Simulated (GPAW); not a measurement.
SnP (I4mm), P K edge of atom 2, with 1 Sn at 2.55 Å and 4 Sn at 2.74 Å (distorted square pyramidal, site symmetry 4mm). Method: GPAW, LDA, excited-electron core hole (neutral cell), 8-atom cell with 5.4 Å between holes, 6×6×6 k points, dipole transitions, Gaussian full width 0.9 eV up to 4 eV, rising linearly to 3.5 eV at 25 eV.

```
Sn P
1.0
    -1.91550    1.91550    2.98150
     1.91550   -1.91550    2.98150
     1.91550    1.91550   -2.98150
Sn P
1 1
Direct
  0.00000 0.00000 0.00000
  0.42800 0.42800 0.00000
```

Energy from the lowest empty level; a common scale on which the isotropic spectrum has a mean of 1 over the first 20 eV.

| E (eV) | curve 1 | curve 2 |
| --- | --- | --- |
| -2.0 | 0.00 | 0.00 |
| -1.0 | 0.00 | 0.01 |
| 0.0 | 0.28 | 0.54 |
| 1.0 | 0.68 | 0.64 |
| 2.0 | 2.69 | 1.25 |
| 3.0 | 2.11 | 2.05 |
| 4.0 | 1.73 | 2.70 |
| 5.0 | 1.38 | 1.62 |
| 6.0 | 1.07 | 1.35 |
| 7.0 | 0.75 | 1.01 |
| 8.0 | 0.45 | 0.59 |
| 9.0 | 0.45 | 0.43 |
| 10.0 | 0.72 | 0.37 |
| 11.0 | 1.13 | 0.49 |
| 12.0 | 1.12 | 0.72 |
| 13.0 | 0.86 | 0.84 |
| 14.0 | 0.82 | 0.80 |
| 15.0 | 0.88 | 0.86 |
| 16.0 | 0.85 | 0.87 |
| 17.0 | 0.79 | 0.79 |
| 18.0 | 0.79 | 0.77 |
| 19.0 | 0.78 | 0.79 |
| 20.0 | 0.75 | 0.85 |
| 21.0 | 0.73 | 0.93 |
| 22.0 | 0.74 | 1.00 |
| 23.0 | 0.79 | 1.09 |
| 24.0 | 0.89 | 1.16 |
| 25.0 | 0.99 | 1.17 |
| 26.0 | 1.01 | 1.08 |
| 27.0 | 0.97 | 0.93 |
| 28.0 | 0.93 | 0.82 |
| 29.0 | 0.95 | 0.80 |
| 30.0 | 1.01 | 0.86 |

**Question.** The curves are for the electric vector along different Cartesian axes of the cell as given, averaged over the symmetry-equivalent atoms. Which is which?

Curve 1: along z (c), main maxima 2.3 eV (2.93), 11.5 eV (1.19) and 15.2 eV (0.89). Curve 2: along x (⊥ c) (the other in-plane axis gives the same curve within 3 %), main maxima 0.5 eV (0.75), 3.8 eV (2.78) and 15.6 eV (0.89). A K edge sees empty p states on the absorber. Each direction probes the empty orbitals that point along it. The primitive cell holds an odd number of electrons, so a spin-paired run has to come out metallic; that is right for a metal, but some such compounds are magnetic or distorted insulators. The holes are only 5.4 Å apart, so the shape is probably not converged with cell size; no larger cell was run here.

What the underlying runs cost (GPAW, LDA, SnP, cutoff 430 eV), all on 4 MPI ranks of Intel Xeon Platinum 8488C (Sapphire Rapids), shared host:

| run | atoms | k-mesh | spectrum's k-mesh | empty bands | core hole | wall time |
| --- | --- | --- | --- | --- | --- | --- |
| SCF | 2 | 9×9×9 | – | – | – | 6.1 s |
| core-level spectrum | 8 | 5×5×5 | 6×6×6 | 107 | XCH | 92 s |

[Banner, clock and machine lines of the logs are left out without a mark of their own.]

[Logs are printed without paths, hosts, clocks, repeated set-up lines and the standing remarks that a program may print on its own settings, such as how far it seeks lower states.]

[Hosts, paths, dates, database ids (printed as entryN), source tags and the programs' standing remarks are cut or masked in the printed files.]

[Lists of maxima count a maximum above −3 eV only where it reaches 4 % of the highest in the window and stands out from its surroundings by 2 % of it (1.5 % where it reaches 55 %); shoulders and weaker maxima are passed over, and of the rest the first, up to two pre-edge ones and the few strongest are named.]
